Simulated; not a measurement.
# LiH2N (P-42_1m): what size, symmetry and threads cost in G0W0

Aim: time one G0W0 calculation on LiH2N (P-42_1m) in larger cells, without symmetry and on fewer threads.

Calculated with an electronic-structure code; G0W0 on LDA, plane waves, PAW.

## 1. Starting point

Symmetry: P-42_1m, No. 113, tetragonal system. Conventional cell: a = 3.550 Å, b = 3.550 Å, c = 4.748 Å, α = 90.00°, β = 90.00°, γ = 90.00°. Li has 4 N at 2.06 Å nearest. H has 1 N at 1.04 Å nearest. Nearest to N lie 2 H at 1.04 Å and 4 Li at 2.06 Å. Farther neighbours and most contacts between anions are not listed.

The cell is the Materials Project's (PBE, PBE+U or r2SCAN) relaxed one; the ions were relaxed with LDA. The default PAW set here is soft_2. Its files were made with PBE.

## 2. 8 atoms (1×1×1 cells), 4×4×2 mesh

Now the one-shot GW correction: screening in the RPA, then the self-energy of the levels asked for.

Input file input.yaml:

```yaml
crystal:
  lattice:
    - [3.54962964, 0.0, 0.0]
    - [0.0, 3.54962964, 0.0]
    - [0.0, 0.0, 4.74771775]
  atoms:
    - { symbol: Li, position: [0.5, 0.5, 0.0] }
    - { symbol: Li, position: [0.0, 0.0, 0.0] }
    - { symbol: H, position: [0.1573213838, 0.6573213838, 0.6371198359] }
    - { symbol: H, position: [0.3426786162, 0.1573213838, 0.3628801641] }
    - { symbol: H, position: [0.8426786162, 0.3426786162, 0.6371198359] }
    - { symbol: H, position: [0.6573213838, 0.8426786162, 0.3628801641] }
    - { symbol: "N", position: [0.0, 0.5, 0.778509968] }
    - { symbol: "N", position: [0.5, 0.0, 0.221490032] }
kpoints:
  mp_grid: { grid: [4, 4, 2] }
hamiltonian:
  xc: lda
scf:
  occupations: { method: fixed }
gw:
  n_empty_bands: 63
  ecut_chi: 60.0
  qp_bands: [v1, c1]
  qp_kpoints: band_edges
  screening: { model: contour_deformation }
```

Run with:

```bash
$ dft run input.yaml --threads 16 --pin off --max-ram 36864MiB --backend cpu --events-out ev --progress --plain --runs-dir out
```

Numbers of over 12 decimals in the logs are rounded to 6 here.

Log:

```text
Engine: dft, aarch64-unknown-linux-gnu
Pseudopotentials: kind: paw
Pseudopotential: Li, paw, valence charge 3, recommended cutoff 420 eV (normal), Li.paw
Pseudopotential: H, paw, valence charge 1, recommended cutoff 420 eV (normal), H.paw
Pseudopotential: N, paw, valence charge 5, recommended cutoff 420 eV (normal), N.paw
Functional definition: SPW92
  exchange = slater_x
  correlation = pw_c
Crystal: 8 atoms, lattice volume = 59.821 Å³
Basis set: ecut = 420 eV, 1171 PW (Γ)
Bands: 18, of which v1, the nominal top of the filled ones, is band 10 counted from 1 (9 counted from 0)
Symmetry: 8 space group operations
Space group: P-421m (ITA 113), of the structure as read, at distance tolerance 3.9e-5 Å
k-points: 12 of 32
Non-local potential: Li, projectors of the file, l = 0: 3, l = 1: 2, l = 2: 1
Non-local potential: H, projectors of the file, l = 0: 2, l = 1: 1
Non-local potential: N, projectors of the file, l = 0: 2, l = 1: 2, l = 2: 1
PAW form: soft (Blöchl's): semilocal exchange-correlation on the pseudo side does not see the compensation charge
PAW frozen core: N, regenerated for the run's functional, and the local potential with it (the file was generated under x = pbe(κ = 0.804, μ = 0.219515), c = pbe(β = 0.066725))
PAW one-centre angular grid: Li, 110 points (default); XC on 64 Gauss nodes
PAW one-centre angular grid: H, 110 points (default); XC on 64 Gauss nodes
PAW one-centre angular grid: N, 110 points (default); XC on 64 Gauss nodes
Initial density: superposition of atomic densities (neutral atoms: chi_scale 0, normalization atom), corrected by the library's trained network
Initial wavefunctions: pseudopotential atomic-orbital guess
Functional: x = slater, c = lda
SCF iter   1: F=—  HF=-1217.861106 eV  |F-HF|=—  |Δ(HF+E_count)|=         —  Δρ=1.16e-2  dr2=5.07e-2  ethr=1.77e-3  ⟨swp⟩=5.0  Hψ=891  notcnv=0  defer=64
preconditioner: auto → none  [insulator: Δε(μ)=3.216 eV  Ē_g=14.987 eV  n_scr=14 (ndim 8)  ℏωp=19.2 eV  f_vac=0.013  ε∞_Penn≈2.6]
SCF iter   2: F=—  HF=-1217.839345 eV  |F-HF|=—  |Δ(HF+E_count)|=   2.18e-2  Δρ=5.79e-3  dr2=8.65e-3  ethr=2.54e-4  ⟨swp⟩=2.8  Hψ=447  notcnv=0  defer=71
SCF iter   3: F=—  HF=-1217.835677 eV  |F-HF|=—  |Δ(HF+E_count)|=   3.67e-3  Δρ=2.19e-3  dr2=3.08e-3  ethr=4.32e-5  ⟨swp⟩=2.0  Hψ=300  notcnv=0  defer=71
SCF iter   4: F=—  HF=-1217.834691 eV  |F-HF|=—  |Δ(HF+E_count)|=   9.86e-4  Δρ=1.66e-4  dr2=7.29e-6  ethr=1.54e-5  ⟨swp⟩=2.8  Hψ=310  notcnv=0  defer=71
SCF iter   5: F=—  HF=-1217.834689 eV  |F-HF|=—  |Δ(HF+E_count)|=   1.21e-6  Δρ=5.57e-5  dr2=7.66e-7  ethr=3.65e-8  ⟨swp⟩=2.0  Hψ=260  notcnv=0  defer=37
SCF iter   6: F=-1217.834689 eV  HF=-1217.834689 eV  |F-HF|=2.16e-9  |Δ(HF+E_count)|=   2.52e-7  Δρ=7.44e-6  dr2=1.33e-8  ethr=5.00e-10  ⟨swp⟩=7.2  Hψ=963  notcnv=0
SCF 1 converged in 6 iterations: F = -1217.834689 eV  dr2 = 1.33e-8
[...]
NSCF: frozen V_eff on 12 k-points
G₀W₀ screening: q 1/12
[... further progress lines ...]
SCF converged after 6 iterations
Free energy (F): -1217.834689 eV
Harris-Foulkes:  -1217.834689 eV  (|F-HF|=2.16e-9)
Internal energy: -1217.834689 eV  (E = F + TS)
E sigma→0 (E₀):  -1217.834689 eV
Fermi energy:    1.048471 eV
--- Per-component energies (eV) ---
  E_band       = -241.850459
  E_kinetic    = 362.694192
  E_local      = -908.917186  (includes V_loc(G=0)·N_el)
  E_nonlocal   = 34.846997
  E_hartree    = 281.020512
  E_xc         = -175.618998
  E_vxc        = -226.007991  (∫ρ·V_xc dr)
  E_paw        = -276.003486  (= ΣΔE_a)
  E_vpaw       = -66.503784  (= ΣTr[D̂ρ^β])
  E_aug_tail   = -0.004885  (compensation charges beyond the density's cutoff)
  E_ewald      = -536.011924
  E_core_change = 0.160088  (= ΣΔE_core)
  E_smearing   = -0.000000  (= −TS)
  E_closure    = 0.000000  (closes the sum)
  Σ components = -1217.834689   (vs F -1217.834689, Δ=0.00e0)
--- Band table (eV; the first three rows and the last of 12) ---
  k-point 0: bands = [... 6 lower, -2.6262, -0.4386, 1.0485, 1.0485, 4.3417, 6.1142, 10.2306, 10.2306, ... 4 higher]
  k-point 1: bands = [... 6 lower, -1.9283, -1.7081, 0.8760, 0.8760, 5.3481, 7.8431, 9.7461, 10.7435, ... 4 higher]
  k-point 2: bands = [... 6 lower, -2.3971, -0.8972, 0.5035, 0.7497, 5.4957, 7.2838, 9.1848, 10.6642, ... 4 higher]
  k-point 11: bands = [... 6 lower, -2.1110, -2.1110, -0.0698, -0.0698, 7.6602, 7.6602, 9.1248, 9.1248, ... 4 higher]
--- G₀W₀: contour deformation, 6 samples at zero and on the imaginary axis and 1 off it, 32 q-points, 63 empty bands' worth ---
  eigenvalues of the whole cell's RPA ε∞ on this k-mesh (on a slab, of 1 + 4πα/V) = 2.7917, 2.9718, 2.9718; static W/v taken at q = 0 is 0.346732
  bands read: the sum over 73 bands ends inside a degenerate multiplet in 7 slots, whose members it reads at an even weight; the widest, k=1: bands 73 to 74 (counted from 1) at 1/2 each
  gw.qp_kpoints: band_edges: 8 of 12 stored k-points solved, in 1 pass; an edge of the gap read off the rows below is read off those points alone
    valence top: of the k-points left out ik 6 came nearest to being solved in a further pass, in band 10 (counted from 1, as in the quasiparticle table): it holds the edge there only if its correction is more favourable than any solved in that band by at least 0.507 eV; those differ by 0.263 eV
    conduction bottom: of the k-points left out ik 6 came nearest to being solved in a further pass, in band 11 (counted from 1, as in the quasiparticle table): it holds the edge there only if its correction is more favourable than any solved in that band by at least 1.472 eV; those differ by 0.482 eV
    ik  band        ε_KS         Σx   Σc(E_QP)       V_xc       Z   E_QP_lin       E_QP  E_QP is
     0    10      1.0485   -20.9299     3.5142   -16.5966  0.7756     0.2188     0.2294  root
     0    11      4.3417    -6.4256    -3.4978   -11.1714  0.8298     5.6075     5.5896  root
     1    10      0.8760   -20.5579     3.5251   -16.1686  0.7740    -0.0006     0.0118  root
     1    11      5.3481    -6.8831    -3.4941   -11.9222  0.8219     6.9241     6.8931  root
     2    10      0.7497   -20.5297     3.5011   -16.1416  0.7747    -0.1503    -0.1372  root
     2    11      5.4957    -7.2244    -3.4939   -12.1466  0.8191     6.9517     6.9240  root
     3    10      0.8831   -20.8835     3.5427   -16.4785  0.7748     0.0087     0.0208  root
     3    11      5.9658    -6.6567    -3.6675   -11.9043  0.8190     7.5815     7.5458  root
     5    10      0.7671   -20.8496     3.5649   -16.4080  0.7741    -0.1223    -0.1095  root
     5    11      7.2460    -6.0609    -3.8770   -11.4853  0.8164     8.8326     8.7934  root
     7    10      0.7379   -20.8298     3.5500   -16.3976  0.7745    -0.1571    -0.1442  root
     7    11      6.6504    -6.6444    -3.7904   -12.0748  0.8140     8.3332     8.2904  root
    10    10      0.0780   -19.9939     3.6296   -15.3261  0.7678    -0.9812    -0.9601  root
    10    11      5.8921    -4.0442    -3.5532    -8.7551  0.8361     7.0659     7.0497  root
    11    10     -0.0698   -19.8393     3.6575   -15.0992  0.7655    -1.1767    -1.1523  root
    11    11      7.6602    -5.3112    -3.6630   -10.3989  0.8192     9.1166     9.0849  root
```

It took 1.4 s on 16 threads of Arm Neoverse V2, shared host; peak memory 0.56 GiB; 13 s of CPU time.

This step gave:

| Quantity | Value |
| --- | --- |
| bands summed | 73 |
| RPA ε∞ on this mesh (eigenvalues) | 2.792, 2.972, 2.972 |
| plane waves in the screening matrix | 65 |
| q-points in the mesh | 32 |
| G0W0 gap on the mesh | 5.360 eV |
| k of the valence top | 0, 0, 0 |
| k of the conduction bottom | 0, 0, 0 |
| starting gap on the mesh | 3.293 eV |
| Z at the valence top | 0.7756 |
| Z at the conduction bottom | 0.8298 |
| least direct G0W0 gap on the computed points | 5.360 eV |

The gap on the mesh goes from 3.29 eV to 5.36 eV, a correction of +2.07 eV. Between the two edge states, bare exchange in place of the xc potential would open the gap by 9.08 eV, and correlation takes back 7.01 eV.

## 3. No symmetry, 4×4×2 mesh

input.yaml, as its differences from that of step 2:

```diff
@@ -14,2 +14,3 @@
     - { symbol: "N", position: [0.5, 0.0, 0.221490032] }
+  symmetry: { detect: false }
 kpoints:
```

Log:

```text
[...]
Crystal: 8 atoms, lattice volume = 59.821 Å³
Basis set: ecut = 420 eV, 1171 PW (Γ)
Bands: 18, of which v1, the nominal top of the filled ones, is band 10 counted from 1 (9 counted from 0)
Symmetry: 1 space group operations
k-points: 20 of 32 (time reversal used)
[...]
3    11      5.9658    -6.6567    -3.6675   -11.9043  0.8190     7.5815     7.5458  root
[...]
18    10      0.0782   -19.9937     3.6296   -15.3260  0.7678    -0.9810    -0.9599  root
    18    11      5.8921    -4.0443    -3.5532    -8.7551  0.8361     7.0659     7.0497  root
    19    10     -0.0696   -19.8391     3.6575   -15.0991  0.7655    -1.1765    -1.1521  root
    19    11      7.6602    -5.3112    -3.6630   -10.3989  0.8192     9.1166     9.0848  root
[key lines of the parts left out:]
SCF converged after 6 iterations
Free energy (F): -1217.834689 eV
Fermi energy:    1.048668 eV
```

Wall time 2.6 s (16 threads); peak memory 0.68 GiB; 27 s of CPU time.

This step gave:

```yaml
bands_summed: 73
rpa_eps_infinity_on_this_mesh_eigenvalues: 2.792, 2.972, 2.972
plane_waves_in_the_screening_matrix: 65
g0w0_gap_on_the_mesh: 5.360 eV
k_of_the_valence_top: 0, 0, 0
k_of_the_conduction_bottom: 0, 0, 0
starting_gap_on_the_mesh: 3.293 eV
least_direct_g0w0_gap_on_the_computed_points: 5.360 eV
```

Against the run with 4×4×2 mesh, 63 empty bands, screening to 60 eV, the gap moves by −0.0003 eV.

## 4. 1 thread, 4×4×2 mesh

input.yaml, as its differences from that of step 3:

```diff
@@ -14,3 +14,2 @@
     - { symbol: "N", position: [0.5, 0.0, 0.221490032] }
-  symmetry: { detect: false }
 kpoints:
```

Run with:

```bash
$ dft run input.yaml --threads 1 --pin off --max-ram 36864MiB --backend cpu --events-out ev --progress --plain --runs-dir out
```

Log:

```text
[...]
Crystal: 8 atoms, lattice volume = 59.821 Å³
Basis set: ecut = 420 eV, 1171 PW (Γ)
Bands: 18, of which v1, the nominal top of the filled ones, is band 10 counted from 1 (9 counted from 0)
Symmetry: 8 space group operations
[...]
k-points: 12 of 32
[...]
3    11      5.9658    -6.6567    -3.6675   -11.9043  0.8190     7.5815     7.5458  root
[...]
10    10      0.0780   -19.9939     3.6296   -15.3261  0.7678    -0.9812    -0.9601  root
    10    11      5.8921    -4.0442    -3.5532    -8.7551  0.8361     7.0659     7.0497  root
    11    10     -0.0698   -19.8393     3.6575   -15.0992  0.7655    -1.1767    -1.1523  root
    11    11      7.6602    -5.3112    -3.6630   -10.3989  0.8192     9.1166     9.0849  root
[key lines of the parts left out:]
SCF converged after 6 iterations
Free energy (F): -1217.834689 eV
Fermi energy:    1.048471 eV
```

Wall time 8.5 s (1 thread); peak memory 0.28 GiB.

(Unchanged from step 3.)

Against the run with 4×4×2 mesh, 63 empty bands, screening to 60 eV, the gap moves by +0.000 eV.

## 5. 2 threads, 4×4×2 mesh

input.yaml is that of step 4.

Run with:

```bash
$ dft run input.yaml --threads 2 --pin off --max-ram 36864MiB --backend cpu --events-out ev --progress --plain --runs-dir out
```

Log:

```text
[...]
Crystal: 8 atoms, lattice volume = 59.821 Å³
Basis set: ecut = 420 eV, 1171 PW (Γ)
Bands: 18, of which v1, the nominal top of the filled ones, is band 10 counted from 1 (9 counted from 0)
Symmetry: 8 space group operations
[...]
k-points: 12 of 32
[...]
3    11      5.9658    -6.6567    -3.6675   -11.9043  0.8190     7.5815     7.5458  root
[...]
10    10      0.0780   -19.9939     3.6296   -15.3261  0.7678    -0.9812    -0.9601  root
    10    11      5.8921    -4.0442    -3.5532    -8.7551  0.8361     7.0659     7.0497  root
    11    10     -0.0698   -19.8393     3.6575   -15.0992  0.7655    -1.1767    -1.1523  root
    11    11      7.6602    -5.3112    -3.6630   -10.3989  0.8192     9.1166     9.0849  root
[key lines of the parts left out:]
SCF converged after 6 iterations
Free energy (F): -1217.834689 eV
Fermi energy:    1.048471 eV
```

Wall time 5 s (2 threads); peak memory 0.3 GiB.

Numbers from this step:

- bands summed: 73
- RPA ε∞ on this mesh (eigenvalues): 2.792, 2.972, 2.972
- plane waves in the screening matrix: 65
- G0W0 gap on the mesh: 5.360 eV
- k of the valence top: 0, 0, 0
- k of the conduction bottom: 0, 0, 0
- starting gap on the mesh: 3.293 eV
- least direct G0W0 gap on the computed points: 5.360 eV

Against the run with 4×4×2 mesh, 63 empty bands, screening to 60 eV, the gap moves by +0.000 eV.

## 6. 4 threads, 4×4×2 mesh

input.yaml is that of step 5.

Run with:

```bash
$ dft run input.yaml --threads 4 --pin off --max-ram 36864MiB --backend cpu --events-out ev --progress --plain --runs-dir out
```

Log:

```text
[...]
Crystal: 8 atoms, lattice volume = 59.821 Å³
Basis set: ecut = 420 eV, 1171 PW (Γ)
Bands: 18, of which v1, the nominal top of the filled ones, is band 10 counted from 1 (9 counted from 0)
Symmetry: 8 space group operations
[...]
k-points: 12 of 32
[...]
3    11      5.9658    -6.6567    -3.6675   -11.9043  0.8190     7.5815     7.5458  root
[...]
10    10      0.0780   -19.9939     3.6296   -15.3261  0.7678    -0.9812    -0.9601  root
    10    11      5.8921    -4.0442    -3.5532    -8.7551  0.8361     7.0659     7.0497  root
    11    10     -0.0698   -19.8393     3.6575   -15.0992  0.7655    -1.1767    -1.1523  root
    11    11      7.6602    -5.3112    -3.6630   -10.3989  0.8192     9.1166     9.0849  root
[key lines of the parts left out:]
SCF converged after 6 iterations
Free energy (F): -1217.834689 eV
Fermi energy:    1.048471 eV
```

It took 2.6 s on 4 threads; peak memory 0.35 GiB; 9.1 s of CPU time.

(Unchanged from step 3.)

Against the run with 4×4×2 mesh, 63 empty bands, screening to 60 eV, the gap moves by +0.000 eV.

## 7. 8 threads, 4×4×2 mesh

input.yaml is that of step 6.

Run with:

```bash
$ dft run input.yaml --threads 8 --pin off --max-ram 36864MiB --backend cpu --events-out ev --progress --plain --runs-dir out
```

Log:

```text
[...]
Crystal: 8 atoms, lattice volume = 59.821 Å³
Basis set: ecut = 420 eV, 1171 PW (Γ)
Bands: 18, of which v1, the nominal top of the filled ones, is band 10 counted from 1 (9 counted from 0)
Symmetry: 8 space group operations
[...]
k-points: 12 of 32
[...]
3    11      5.9658    -6.6567    -3.6675   -11.9043  0.8190     7.5815     7.5458  root
[...]
10    10      0.0780   -19.9939     3.6296   -15.3261  0.7678    -0.9812    -0.9601  root
    10    11      5.8921    -4.0442    -3.5532    -8.7551  0.8361     7.0659     7.0497  root
    11    10     -0.0698   -19.8393     3.6575   -15.0992  0.7655    -1.1767    -1.1523  root
    11    11      7.6602    -5.3112    -3.6630   -10.3989  0.8192     9.1166     9.0849  root
[key lines of the parts left out:]
SCF converged after 6 iterations
Free energy (F): -1217.834689 eV
Fermi energy:    1.048471 eV
```

Wall time 1.7 s (8 threads); peak memory 0.45 GiB; 10 s of CPU time.

(Unchanged from step 3.)

Against the run with 4×4×2 mesh, 63 empty bands, screening to 60 eV, the gap moves by +0.000 eV.

## 8. 16 atoms (2×1×1 cells), 2×4×2 mesh

Input file input.yaml:

```yaml
crystal:
  lattice:
    - [7.09925928, 0.0, 0.0]
    - [0.0, 3.54962964, 0.0]
    - [0.0, 0.0, 4.74771775]
  atoms:
    - { symbol: Li, position: [0.25, 0.5, 0.0] }
    - { symbol: Li, position: [0.0, 0.0, 0.0] }
    - { symbol: H, position: [0.0786606919, 0.6573213838, 0.6371198359] }
    - { symbol: H, position: [0.1713393081, 0.1573213838, 0.3628801641] }
    - { symbol: H, position: [0.4213393081, 0.3426786162, 0.6371198359] }
    - { symbol: H, position: [0.3286606919, 0.8426786162, 0.3628801641] }
    - { symbol: "N", position: [0.0, 0.5, 0.778509968] }
    - { symbol: "N", position: [0.25, 0.0, 0.221490032] }
    - { symbol: Li, position: [0.75, 0.5, 0.0] }
    - { symbol: Li, position: [0.5, 0.0, 0.0] }
    - { symbol: H, position: [0.5786606919, 0.6573213838, 0.6371198359] }
    - { symbol: H, position: [0.6713393081, 0.1573213838, 0.3628801641] }
    - { symbol: H, position: [0.9213393081, 0.3426786162, 0.6371198359] }
    - { symbol: H, position: [0.8286606919, 0.8426786162, 0.3628801641] }
    - { symbol: "N", position: [0.5, 0.5, 0.778509968] }
    - { symbol: "N", position: [0.75, 0.0, 0.221490032] }
kpoints:
  mp_grid: { grid: [2, 4, 2] }
hamiltonian:
  xc: lda
scf:
  occupations: { method: fixed }
gw:
  n_empty_bands: 126
  ecut_chi: 60.0
  qp_bands: [v1, c1]
  qp_kpoints: band_edges
  screening: { model: contour_deformation }
```

Run with:

```bash
$ dft run input.yaml --threads 16 --pin off --max-ram 36864MiB --backend cpu --events-out ev --progress --plain --runs-dir out
```

Log:

```text
[...]
Crystal: 16 atoms, lattice volume = 119.641 Å³
Basis set: ecut = 420 eV, 2319 PW (Γ)
Bands: 36, of which v1, the nominal top of the filled ones, is band 20 counted from 1 (19 counted from 0)
Symmetry: 8 space group operations
[...]
k-points: 12 of 16
[...]
3    21      5.9658    -6.6567    -3.6674   -11.9042  0.8190     7.5817     7.5460  root
[...]
7    20      0.8831   -20.8835     3.5426   -16.4785  0.7748     0.0086     0.0207  root
     7    21      5.9658    -6.6567    -3.6673   -11.9042  0.8190     7.5818     7.5461  root
     9    20      0.7379   -20.8298     3.5500   -16.3976  0.7745    -0.1571    -0.1442  root
     9    21      6.6504    -6.6444    -3.7902   -12.0748  0.8140     8.3334     8.2906  root
[key lines of the parts left out:]
SCF converged after 6 iterations
Free energy (F): -2435.669378 eV
Fermi energy:    1.048463 eV
```

The job ended after 4.8 s (16 threads; peak memory 1.6 GiB).

This step gave:

```yaml
bands_summed: 146
rpa_eps_infinity_on_this_mesh_eigenvalues: 2.792, 2.972, 2.972
plane_waves_in_the_screening_matrix: 129
g0w0_gap_on_the_mesh: 5.361 eV
k_of_the_valence_top: 0, 0, 0
k_of_the_conduction_bottom: 0, 0, 0
starting_gap_on_the_mesh: 3.293 eV
least_direct_g0w0_gap_on_the_computed_points: 5.361 eV
```

The gap on the mesh goes from 3.29 eV to 5.36 eV, a correction of +2.07 eV. Between the two edge states, bare exchange in place of the xc potential would open the gap by 9.08 eV, and correlation takes back 7.01 eV.

(Continued in part 2 of 3.)

[Paths, hosts, dates, memory and timing lines, banners, echoed tables and standing remarks are left out of the program output.]

[Logs are printed without paths, hosts, clocks, repeated set-up lines and the standing remarks that a program may print on its own settings, such as how far it seeks lower states.]

[Runs of the session that timed out or met a known fault of the program may be left out.]

[Cells called generated may have been cut or substituted from an entry of the Crystallography Open Database or the Materials Project.]

[Hosts, paths, dates, database ids (printed as entryN), source tags and the programs' standing remarks are cut or masked in the printed files.]
